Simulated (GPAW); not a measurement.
Two runs on TiO2 (Rutile).

```xyz
6
Lattice="4.5922 0.0000 0.0000 0.0000 4.5922 0.0000 0.0000 0.0000 2.9574" Properties=species:S:1:pos:R:3 pbc="T T T"
Ti    0.0000    0.0000    0.0000
Ti    2.2961    2.2961    1.4787
O     1.4004    1.4004    0.0000
O     0.8957    3.6965    1.4787
O     3.1918    3.1918    0.0000
O     3.6965    0.8957    1.4787
```

The cell and positions come from the Crystallography Open Database and are kept as given unless a step says otherwise.

The first (GPAW, G0W0 on LDA, PAW, 4×4×6 mesh, 186 bands, screening to 120 eV, Godby-Needs plasmon pole) moved the gap on the mesh from 1.82 eV to 3.70 eV.

Question: What gap does the second give (GPAW, G0W0 on LDA, extrapolated in the cutoff, PAW, 4×4×6 mesh, screening to 200 eV, Godby-Needs plasmon pole)?

3.97 eV, that is +0.27 eV from the first. 

These stock PAW sets were not made for GW.

In the G0W0, extrapolated in the cutoff run levels were corrected at 1 k point alone, so a gap called «on the mesh» is the least over those, and an edge elsewhere would be missed.

Measured cost of this study's runs, whether or not they are used above (GPAW, LDA, TiO2, 6 atoms, cutoff 600 eV), all on 4 MPI ranks of AMD EPYC 9R14 (Zen 4), shared host:

| run | k-mesh | bands | screening cutoff | frequencies | wall time |
| --- | --- | --- | --- | --- | --- |
| SCF | 6×6×8 | – | – | – | 20 s |
| states at fixed density | 4×4×6 | 410 | – | – | 42 s |
| G0W0 | 4×4×6 | 186 | 120 eV | plasmon pole | 4.6 min |
| G0W0 | 4×4×6 | – | 200 eV | plasmon pole | 20 min |

Each time is that of one step. Some steps read the files of earlier runs, which need not all be listed here.

[Paths, hosts, dates, memory and timing lines, banners, echoed tables and standing remarks are left out of the program output.]

[Logs are printed without paths, hosts, clocks, repeated set-up lines and the standing remarks that a program may print on its own settings, such as how far it seeks lower states.]

[Runs of the session that timed out or met a known fault of the program may be left out.]

[Hosts, paths, dates, database ids (printed as entryN), source tags and the programs' standing remarks are cut or masked in the printed files.]
